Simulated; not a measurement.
# MgSe (model structure): convergence and level of theory in optics

Aim: to see which settings the spectrum of MgSe (model structure) depends on, and what each costs. The cell was made here by substitution or stacking, whether or not such a phase is known.

Program: an electronic-structure code. Level of theory: DFT, PBE, plane-wave PAW, default files, scalar-relativistic, independent-particle optical response without local fields. Results are calculated unless marked as measured.

## 1. Set-up

The cell holds 4 atoms: 2 Se and 2 Mg. Its edges and angles: a = 4.398 Å, b = 4.398 Å, c = 30.203 Å, α = 90.0°, β = 90.0°, γ = 90.0°. All Zn replaced by Mg in a single layer of ZnSe. Vacuum lies along c. The height across the vacuum is the one that the program set for its solve, not the one typed.

## 2. Relaxation

Spectra hang on bond lengths, so the cell is first brought to its minimum.

This step: DFT, PBE, plane-wave PAW, default files, scalar-relativistic, relaxation.

The input, input.yaml:

```yaml
crystal:
  lattice:
    - [4.39795698, 0.0, 0.0]
    - [0.0, 4.39795698, 0.0]
    - [0.0, 0.0, 18.9900116]
  atoms:
    - { symbol: Se, position: [0.0, 0.0, 0.41571124] }
    - { symbol: Se, position: [0.5, 0.5, 0.58428876] }
    - { symbol: Mg, position: [0.0, 0.5, 0.5] }
    - { symbol: Mg, position: [0.5, 0.0, 0.5] }
  periodic: [true, true, false]
kpoints:
  mp_grid: { grid: [6, 6, 1] }
scf:
  occupations: { method: fermi_dirac, width: 0.05 }
hamiltonian:
  xc: pbe
  pseudopotentials: { kind: paw }
output:
  forces: true
  stress: true
relax:
  f_tol: 0.02
  max_steps: 50
  cell: {}
```

On the command line:

```
$ dft run input.yaml --threads 4 --pin off --max-ram 8192MiB --backend cpu --events-out ev --progress --plain --runs-dir out
```

Numbers of over 12 decimals in the logs are rounded to 6 here.

Log:

```text
[...]
F+E_penalty+E_count = -14790.23436974 eV   max|allowed force component| = 1.442e-2 eV/Å   (the final SCF, on the basis selected at the relaxed cell)
  cell:  # Å, volume = 617.2691 Å³
    - [4.520800, 0.0, 0.0]
    - [0.0, 4.520800, 0.0]
    - [0.0, 0.0, 30.202578]
  atoms:
    - { symbol: Se, position: [0, 0, 0.270457] }
    - { symbol: Se, position: [0.5, 0.5, 0.358298] }
    - { symbol: Mg, position: [0, 0.5, 0.314377] }
    - { symbol: Mg, position: [0.5, 0, 0.314377] }
[key lines of the parts left out:]
SCF converged after 7 iterations
Free energy (F): -14790.234370 eV
Fermi energy:    -4.827686 eV
P = ½ c Tr σ = 0.0230 N/m
```

Run time: 15 s. Hardware: 4 threads of Intel Xeon Platinum 8488C (Sapphire Rapids), shared host; peak memory 1.1 GiB.

With the open boundary the program solves in a cell lengthened to 30.2 Å along the normal; volumes below are of that cell.

The steps of the relaxation:

```tsv
step	energy less that of the first step (eV)	largest force component (eV/Å)	volume (Å³)
1	0.0000	1.2432	584.18
2	-0.2633	0.0937	585.46
3	-0.2859	0.0308	598.81
4	-0.2976	0.0144	617.27
5*	-0.2978	0.0144	617.27
```

Relaxation steps marked * repeat the geometry before them on a plane-wave basis chosen anew for their cell, so energy and pressure can jump there.

The run keeps the 16 symmetry operations that it works with, so distortions that break them were not tested.

```tsv
cell as run	before	after	change
a (Å)	4.398	4.521	+2.8 %
b (Å)	4.398	4.521	+2.8 %
```

The atoms that moved most (Å, along periodic axes as changes of fractional coordinates times the final cell, across vacuum about the mean position):

```tsv
atom	dx	dy	dz	length
Se1	0.000	0.000	0.274	0.274
Se2	0.000	0.000	-0.274	0.274
```

The relaxed structure:

```cif
data_structure
_symmetry_space_group_name_H-M 'P 1'
_symmetry_Int_Tables_number 1
_cell_length_a 4.5208
_cell_length_b 4.5208
_cell_length_c 30.2026
_cell_angle_alpha 90.000
_cell_angle_beta 90.000
_cell_angle_gamma 90.000
_cell_volume 617.27
loop_
_atom_site_label
_atom_site_type_symbol
_atom_site_fract_x
_atom_site_fract_y
_atom_site_fract_z
_atom_site_occupancy
Se1 Se 0.00000 0.00000 0.27046 1
Se2 Se 0.50000 0.50000 0.35830 1
Mg3 Mg 0.00000 0.50000 0.31438 1
Mg4 Mg 0.50000 0.00000 0.31438 1
```

The relaxation ends with a largest force component of 0.014 eV/Å.

## 3. Spectrum

With the density converged, the vertical transitions are summed over the zone.

This step: DFT, PBE, plane-wave PAW, default files, scalar-relativistic, independent-particle optical response without local fields.

The input, input.yaml:

```yaml
crystal:
  lattice:
    - [4.5207997666, 0.0, 0.0]
    - [0.0, 4.5207997666, 0.0]
    - [0.0, 0.0, 17.65]
  atoms:
    - { symbol: Se, position: [0.0, 0.0, 0.4248437675] }
    - { symbol: Se, position: [0.5, 0.5, 0.5751562325] }
    - { symbol: Mg, position: [0.0, 0.5, 0.5] }
    - { symbol: Mg, position: [0.5, 0.0, 0.5] }
kpoints:
  mp_grid: { grid: [6, 6, 1] }
scf:
  occupations: { method: fixed }
hamiltonian:
  xc: pbe
  pseudopotentials: { kind: paw }
output:
  optics:
    e_range: [0, 12]
    de: 0.05
    sigma: 0.1
    nscf_kmesh: { grid: [10, 10, 1] }
    bands: { spectra_wanted_up_to: 12 }
```

Log:

```text
[...]
Crystal: 4 atoms, lattice volume = 360.724 Å³
Basis set: ecut = 420 eV, 7059 PW (Γ)
Bands: 32, of which v1, the nominal top of the filled ones, is band 26 counted from 1 (25 counted from 0)
[...]
k-points: 10 of 36
[...]
SCF 1 converged in 9 iterations: F = -14790.234374 eV  dr2 = 7.90e-12
[...]
SCF converged after 9 iterations
Free energy (F): -14790.234374 eV
[...]
Fermi energy:    -3.464963 eV
[...]
(head of the table of spectra)
# eps_inf(xx yy zz) = 2.264963 2.264963 2.023636
# eps_inf_bands = all
# eps_inf_summed_bands(xx yy zz) = 2.247208 2.247208 2.004594
# eps_inf_completed(xx yy zz) = 2.264963 2.264963 2.023636
# k_sum = mesh_cells
# eps2_relative_error = 0.0005
# eps_inf_relative_error = 0.0040
# f_sum_n_eff(xx yy zz) = 16.014566 16.014566 15.817051 of n_electrons = 52.000000
# f_sum_n_eff_momentum_only(xx yy zz) = 15.596539 15.596539 15.402827
# n_bands = 69
# n_bands_set_by = photon_energy
# valid_up_to_ev = 16.494988
# evaluated_top_ev = 92.700000
# all_electron_strengths = true
# band_completion = completed
# lanczos_steps = 9
# wanted_up_to_ev = 12.000000
# change_inside_cells = 0.0012 (estimated)
```

Wall time 19 s (4 threads); peak memory 1.4 GiB.

Numbers from this step:

| Item | Value |
| --- | --- |
| static polarisability along x | 1.777 Å |
| onset (0.5 % absorbance, or the direct gap if higher) | 3.622 eV |
| strongest absorbance peak | 5.555 eV |
| peak absorbance | 21.07 % |
| least direct gap on the mesh | 3.622 eV |
| bands summed | 69 |
| spectra valid up to | 16.49 eV |
| program's estimate of the k-sum error in Im epsilon | 0.05 % |
| electrons in the f-sum | 16.01 |

The absorbance of the free sheet, E ∥ x or y by photon energy; read off at these points:

```tsv
photon energy (eV)	absorbance of the free sheet, E ∥ x or y (%)
3.250	0
3.500	0.111
3.750	2.58
4.000	2.66
4.250	4.05
4.500	5.89
4.750	5.90
5.000	6.93
5.250	16.0
5.500	20.5
5.550	21.1
5.750	14.9
6.000	10.3
6.250	9.87
6.500	13.5
6.750	13.5
6.950	15.4
7.000	15.3
7.250	14.6
7.500	14.8
7.750	11.1
8.000	8.23
8.250	6.83
8.500	4.81
8.750	2.91
9.000	2.59
9.250	2.43
9.500	2.15
9.750	1.86
10.000	2.28
10.250	2.58
10.500	1.94
10.750	2.44
11.000	2.06
11.250	1.79
11.500	2.10
11.750	2.24
12.000	2.04
```

The most distinct maxima of the absorbance of the free sheet, E ∥ x or y lie at 5.55 and 6.95 eV, the highest at 5.55 eV. 

## 4. Spin-orbit coupling

Does spin-orbit coupling matter here? It needs spinor wave functions, so it costs several times more.

This step: DFT, PBE, plane-wave PAW, default files, with spin-orbit coupling, independent-particle optical response without local fields.

input.yaml, as its differences from that of step 3:

```diff
@@ -16,3 +16,6 @@
   xc: pbe
-  pseudopotentials: { kind: paw }
+  pseudopotentials: { kind: paw_fr }
+magnetization:
+  noncollinear: true
+  spin_orbit: true
 output:
```

Log:

```text
[...]
Crystal: 4 atoms, lattice volume = 360.724 Å³
Basis set: ecut = 420 eV, 7059 PW (Γ)
Bands: 64, of which v1, the nominal top of the filled ones, is band 52 counted from 1 (51 counted from 0)
[...]
k-points: 10 of 36
[...]
SCF 1 converged in 11 iterations: F = -14790.642156 eV  dr2 = 7.18e-13
[...]
SCF converged after 11 iterations
Magnetization: |M| = 0.0000 μB,  M = (+0.0000, +0.0000, +0.0000) μB
[...]
Free energy (F): -14790.642156 eV
[...]
Fermi energy:    -3.441349 eV
[...]
(head of the table of spectra)
# eps_inf(xx yy zz) = 2.267166 2.267166 2.023859
# eps_inf_bands = all
# eps_inf_summed_bands(xx yy zz) = 2.248770 2.248770 2.004411
# eps_inf_completed(xx yy zz) = 2.267166 2.267166 2.023859
# k_sum = mesh_cells
# eps2_relative_error = 0.0013
# eps_inf_relative_error = 0.0040
# f_sum_n_eff(xx yy zz) = 15.934520 15.934520 15.746828 of n_electrons = 52.000000
# f_sum_n_eff_momentum_only(xx yy zz) = 15.548006 15.548006 15.359442
# n_bands = 136
# n_bands_set_by = photon_energy
# valid_up_to_ev = 16.311166
# evaluated_top_ev = 92.400000
# all_electron_strengths = true
# band_completion = completed
# lanczos_steps = 9
# wanted_up_to_ev = 12.000000
# change_inside_cells = 0.0011 (estimated)
```

It took 2.8 min on 4 threads; peak memory 3 GiB; 10 min of CPU time.

This step gave:

| Item | Value |
| --- | --- |
| static polarisability along x | 1.780 Å |
| onset (0.5 % absorbance, or the direct gap if higher) | 3.503 eV |
| strongest absorbance peak | 5.508 eV |
| peak absorbance | 20.60 % |
| least direct gap on the mesh | 3.503 eV |
| bands summed | 136 |
| spectra valid up to | 16.31 eV |
| program's estimate of the k-sum error in Im epsilon | 0.13 % |
| electrons in the f-sum | 15.93 |

The runs together. Table of absorbance of the free sheet by photon energy; read off at these points:

```tsv
photon energy (eV)	base run (%)	spin-orbit coupling (%)
3.250	0	2.2e-4
3.500	0.111	0.754
3.750	2.58	2.03
4.000	2.66	2.65
4.250	4.05	4.39
4.500	5.89	5.68
4.750	5.90	6.28
5.000	6.93	6.76
5.250	16.0	16.1
5.500	20.5	20.6
5.550	21.1	20.4
5.750	14.9	15.1
6.000	10.3	10.5
6.250	9.87	10.3
6.500	13.5	13.2
6.750	13.5	13.9
6.950	15.4	14.7
7.000	15.3	14.7
7.150	15.1	15.3
7.250	14.6	14.5
7.500	14.8	14.7
7.750	11.1	10.8
8.000	8.23	8.48
8.250	6.83	6.92
8.500	4.81	4.83
8.750	2.91	3.10
9.000	2.59	2.66
9.250	2.43	2.40
9.500	2.15	2.22
9.750	1.86	1.98
10.000	2.28	2.31
10.250	2.58	2.46
10.500	1.94	1.98
10.750	2.44	2.38
11.000	2.06	2.11
11.250	1.79	1.81
11.500	2.10	2.14
11.750	2.24	2.19
12.000	2.04	2.04
```

The static polarisability stays at 1.78 Å, the least direct gap goes from 3.62 to 3.50 eV, the onset goes from 3.62 to 3.50 eV and the strongest peak goes from 5.55 to 5.51 eV, at 8.9 times the base run's time.

## 5. Scissors of 0.8 eV

The gap is opened by hand; the transitions move up and the static response falls.

This step: DFT, PBE, plane-wave PAW, default files, scalar-relativistic, independent-particle optical response without local fields.

input.yaml, as its differences from that of step 4:

```diff
@@ -16,6 +16,3 @@
   xc: pbe
-  pseudopotentials: { kind: paw_fr }
-magnetization:
-  noncollinear: true
-  spin_orbit: true
+  pseudopotentials: { kind: paw }
 output:
@@ -25,2 +22,3 @@
     sigma: 0.1
+    scissors: 0.8
     nscf_kmesh: { grid: [10, 10, 1] }
```

Log:

```text
[...]
Crystal: 4 atoms, lattice volume = 360.724 Å³
Basis set: ecut = 420 eV, 7059 PW (Γ)
Bands: 32, of which v1, the nominal top of the filled ones, is band 26 counted from 1 (25 counted from 0)
[...]
k-points: 10 of 36
[...]
SCF 1 converged in 9 iterations: F = -14790.234374 eV  dr2 = 7.90e-12
[...]
SCF converged after 9 iterations
Free energy (F): -14790.234374 eV
[...]
Fermi energy:    -3.464963 eV
[...]
(head of the table of spectra)
# eps_inf(xx yy zz) = 2.117286 2.117286 1.913953
# eps_inf_bands = all
# eps_inf_summed_bands(xx yy zz) = 2.097159 2.097159 1.892735
# eps_inf_completed(xx yy zz) = 2.117286 2.117286 1.913953
# k_sum = mesh_cells
# eps2_relative_error = 0.0005
# eps_inf_relative_error = 0.0039
# f_sum_n_eff(xx yy zz) = 15.643024 15.643024 15.446285 of n_electrons = 52.000000
# f_sum_n_eff_momentum_only(xx yy zz) = 15.352960 15.352960 15.154211
# n_bands = 64
# n_bands_set_by = photon_energy
# valid_up_to_ev = 16.114170
# evaluated_top_ev = 92.500000
# all_electron_strengths = true
# band_completion = completed
# lanczos_steps = 9
# wanted_up_to_ev = 12.000000
# change_inside_cells = 0.0006 (estimated)
```

It took 18 s on 4 threads; peak memory 1.4 GiB; 67 s of CPU time.

Numbers from this step:

- static polarisability along x: 1.569 Å
- onset (0.5 % absorbance, or the direct gap if higher): 4.422 eV
- strongest absorbance peak: 6.354 eV
- peak absorbance: 23.30 %
- least direct gap on the mesh: 4.422 eV
- bands summed: 64
- spectra valid up to: 16.11 eV
- program's estimate of the k-sum error in Im epsilon: 0.05 %
- electrons in the f-sum: 15.64

The runs together. Table of absorbance of the free sheet by photon energy; read off at these points:

```tsv
photon energy (eV)	base run (%)	scissors of 0.8 eV (%)
3.250	0	0
3.500	0.111	0
3.750	2.58	0
4.000	2.66	0
4.250	4.05	0.0240
4.500	5.89	2.80
4.750	5.90	3.17
5.000	6.93	4.00
5.250	16.0	6.73
5.500	20.5	6.78
5.550	21.1	6.82
5.750	14.9	7.59
6.000	10.3	14.6
6.250	9.87	22.0
6.350	12.1	23.3
6.500	13.5	18.6
6.750	13.5	12.1
6.950	15.4	10.4
7.000	15.3	10.4
7.250	14.6	14.7
7.500	14.8	14.4
7.750	11.1	16.9
8.000	8.23	16.3
8.250	6.83	16.0
8.500	4.81	13.0
8.750	2.91	9.17
9.000	2.59	7.98
9.250	2.43	5.44
9.500	2.15	3.5
9.750	1.86	2.71
10.000	2.28	2.73
10.250	2.58	2.46
10.500	1.94	2.04
10.750	2.44	2.33
11.000	2.06	2.86
11.250	1.79	2.15
11.500	2.10	2.49
11.750	2.24	2.28
12.000	2.04	2.03
```

The static polarisability goes from 1.78 to 1.57 Å, the least direct gap goes from 3.62 to 4.42 eV, the onset goes from 3.62 to 4.42 eV and the strongest peak goes from 5.55 to 6.35 eV, at about the same cost.

## 6. Another setting tried

In this try the input is made faulty on purpose, to show what that does.

input.yaml, as its differences from that of step 5:

```diff
@@ -14,2 +14,3 @@
   occupations: { method: fixed }
+  max_iter: 60
 hamiltonian:
@@ -22,4 +23,4 @@
     sigma: 0.1
-    scissors: 0.8
     nscf_kmesh: { grid: [10, 10, 1] }
     bands: { spectra_wanted_up_to: 12 }
+    scissors: -20.0
```

Log:

```text
Engine: dft, x86_64-unknown-linux-gnu
Pseudopotentials: kind: paw
Pseudopotential: Se, paw, valence charge 16, recommended cutoff 420 eV (normal), Se.paw
Pseudopotential: Mg, paw, valence charge 10, recommended cutoff 420 eV (normal), Mg.paw
Functional definition: PBE
  parameter kappa = 0.804
  parameter beta = 0.066725
  exchange = pbe_x(kappa = kappa, mu = beta*pi^2/3)
  correlation = pbe_c(beta = beta)
Crystal: 4 atoms, lattice volume = 360.724 Å³
Basis set: ecut = 420 eV, 7059 PW (Γ)
Bands: 32, of which v1, the nominal top of the filled ones, is band 26 counted from 1 (25 counted from 0)
Symmetry: 16 space group operations
Space group: P4/nmm (ITA 129), of the structure as read, at distance tolerance 7.1e-5 Å
k-points: 10 of 36
Non-local potential: Se, projectors of the file, l = 0: 2, l = 1: 2, l = 2: 3, l = 3: 1
Non-local potential: Mg, projectors of the file, l = 0: 3, l = 1: 2, l = 2: 1
PAW form: soft (Blöchl's): semilocal exchange-correlation on the pseudo side does not see the compensation charge
PAW one-centre angular grid: Se, 590 points (default); XC on 64 Gauss nodes
PAW one-centre angular grid: Mg, 110 points (default); XC on 64 Gauss nodes
Initial density: superposition of atomic densities (neutral atoms: chi_scale 0, normalization atom), corrected by the library's trained network
Initial wavefunctions: pseudopotential atomic-orbital guess
Functional: x = pbe(κ = 0.804, μ = 0.219515), c = pbe(β = 0.066725)
SCF iter   1: F=—  HF=-14790.230059 eV  |F-HF|=—  |Δ(HF+E_count)|=         —  Δρ=5.91e-4  dr2=2.70e-3  ethr=1.77e-3  ⟨swp⟩=5.5  Hψ=1237  notcnv=0  defer=37
preconditioner: auto → Resta (q_TF=auto, 1.976 Å⁻¹)  ε∞=1.7  [insulator: Δε(μ)=3.415 eV  Ē_g=9.604 eV  n_scr=42 (ndim 8)  ℏωp=7.8 eV  f_vac=0.692  ε∞_Penn≈1.7  vacuum switching on, ρ_ref=6.7e-3 e/Å³]
SCF iter   2: F=—  HF=-14790.231776 eV  |F-HF|=—  |Δ(HF+E_count)|=   1.72e-3  Δρ=3.00e-4  dr2=6.98e-4  ethr=5.20e-6  ⟨swp⟩=3.3  Hψ=568  notcnv=0  defer=40
SCF iter   3: F=—  HF=-14790.233493 eV  |F-HF|=—  |Δ(HF+E_count)|=   1.72e-3  Δρ=1.32e-4  dr2=1.22e-4  ethr=1.34e-6  ⟨swp⟩=2.7  Hψ=412  notcnv=0  defer=40
SCF iter   4: F=—  HF=-14790.234341 eV  |F-HF|=—  |Δ(HF+E_count)|=   8.48e-4  Δρ=2.71e-5  dr2=6.99e-6  ethr=2.35e-7  ⟨swp⟩=2.8  Hψ=426  notcnv=0  defer=40
SCF iter   5: F=—  HF=-14790.234348 eV  |F-HF|=—  |Δ(HF+E_count)|=   6.42e-6  Δρ=1.15e-5  dr2=6.68e-7  ethr=1.34e-8  ⟨swp⟩=2.0  Hψ=545  notcnv=0  defer=39
SCF iter   6: F=—  HF=-14790.234374 eV  |F-HF|=—  |Δ(HF+E_count)|=   2.60e-5  Δρ=2.45e-6  dr2=4.07e-8  ethr=1.28e-9  ⟨swp⟩=2.0  Hψ=566  notcnv=0  defer=39
SCF iter   7: F=—  HF=-14790.234374 eV  |F-HF|=—  |Δ(HF+E_count)|=   2.77e-7  Δρ=5.88e-7  dr2=2.93e-9  ethr=7.82e-11  ⟨swp⟩=2.3  Hψ=389  notcnv=0  defer=39
SCF iter   8: F=—  HF=-14790.234374 eV  |F-HF|=—  |Δ(HF+E_count)|=   9.66e-9  Δρ=1.43e-7  dr2=1.86e-10  ethr=5.64e-12  ⟨swp⟩=2.0  Hψ=379  notcnv=0  defer=39
SCF iter   9: F=-14790.234374 eV  HF=-14790.234374 eV  |F-HF|=2.91e-11  |Δ(HF+E_count)|=  4.00e-11  Δρ=2.86e-8  dr2=7.90e-12  ethr=1.00e-12  ⟨swp⟩=15.5  Hψ=1580  notcnv=0
SCF 1 converged in 9 iterations: F = -14790.234374 eV  dr2 = 7.90e-12
[...]
NSCF: frozen V_eff on 21 k-points
WARN: output.optics: the band pass at 244 bands failed: optics analysis refused: output.optics.scissors = -20 eV cannot be applied: the least direct gap is 3.622187 eV, at k = (0.000000, 0.000000, 0.000000) in fractional coordinates (k-point 0, solve channel 0, both counted from 0), and the shift would move that transition to zero photon energy or below. Give a shift above -3.622187 eV, or none. The run goes on with spectra that are summed over 32 bands without it; where that sum gives spectra that were to be completed, the notice optics_band_completion says what they give
NSCF: frozen V_eff on 21 k-points
WARN: output.optics: not made: optics analysis refused: output.optics.scissors = -20 eV cannot be applied: the least direct gap is 3.622187 eV, at k = (0.000000, 0.000000, 0.000000) in fractional coordinates (k-point 0, solve channel 0, both counted from 0), and the shift would move that transition to zero photon energy or below. Give a shift above -3.622187 eV, or none. The run goes on to what it still can, and will not end as completed
SCF converged after 9 iterations
Free energy (F): -14790.234374 eV
Harris-Foulkes:  -14790.234374 eV  (|F-HF|=2.91e-11)
Internal energy: -14790.234374 eV  (E = F + TS)
E sigma→0 (E₀):  -14790.234374 eV
Fermi energy:    -3.464963 eV
--- Per-component energies (eV) ---
  E_band       = -1940.994451
  E_kinetic    = 389.885978
  E_local      = -30065.518982  (includes V_loc(G=0)·N_el)
  E_nonlocal   = -1001.831332
  E_hartree    = 14312.976929
  E_xc         = -267.393964
  E_vxc        = -272.348496  (∫ρ·V_xc dr)
  E_paw        = -4406.884689  (= ΣΔE_a)
  E_vpaw       = 382.865852  (= ΣTr[D̂ρ^β])
  E_aug_tail   = -0.001180  (compensation charges beyond the density's cutoff)
  E_ewald      = 6248.532867
  E_smearing   = -0.000000  (= −TS)
  E_closure    = 0.000000  (closes the sum)
  Σ components = -14790.234374   (vs F -14790.234374, Δ=0.00e0)
--- Band table (eV; the first three rows and the last of 10) ---
  k-point 0: bands = [... 22 lower, -4.9407, -3.8124, -3.6930, -3.6930, -0.0708, 0.6086, 0.6768, 2.7241, ... 2 higher]
  k-point 1: bands = [... 22 lower, -4.8431, -3.8858, -3.7440, -3.6203, 0.4233, 0.6724, 1.3753, 2.7556, ... 2 higher]
  k-point 2: bands = [... 22 lower, -4.5774, -3.9206, -3.9152, -3.5283, 0.7427, 1.0744, 2.8648, 2.8833, ... 2 higher]
  k-point 9: bands = [... 22 lower, -4.4694, -4.4694, -4.3361, -4.3361, 1.1460, 1.1460, 2.8471, 2.8471, ... 2 higher]
Error: optics analysis refused: output.optics.scissors = -20 eV cannot be applied: the least direct gap is 3.622187 eV, at k = (0.000000, 0.000000, 0.000000) in fractional coordinates (k-point 0, solve channel 0, both counted from 0), and the shift would move that transition to zero photon energy or below. Give a shift above -3.622187 eV, or none
```

Elapsed: 22 s, on 4 threads; peak memory 1.9 GiB.

Reading the cycles: dr2 is the Hartree energy of the density residual (eV), the measure of convergence; HF is the Harris–Foulkes estimate of the energy, which meets the free energy F at convergence.

The run ended with an error after its SCF cycle had converged; no result of it is taken.

The program's message: “Error: optics analysis refused: output.optics.scissors = -20 eV cannot be applied: the least direct gap is 3.622187 eV, at k = (0.000000, 0.000000, 0.000000) in fractional coordinates (k-point 0, solv …”

The fault put into the input: a negative scissors shift larger than the direct gap (output.optics.scissors = -20.0).

The cure is to go back to the base run's input.

[end of part 1 of 2]

[Logs are printed without paths, hosts, clocks, repeated set-up lines and the standing remarks that a program may print on its own settings, such as how far it seeks lower states.]

[Hosts, paths, dates, database ids (printed as entryN), source tags and the programs' standing remarks are cut or masked in the printed files.]
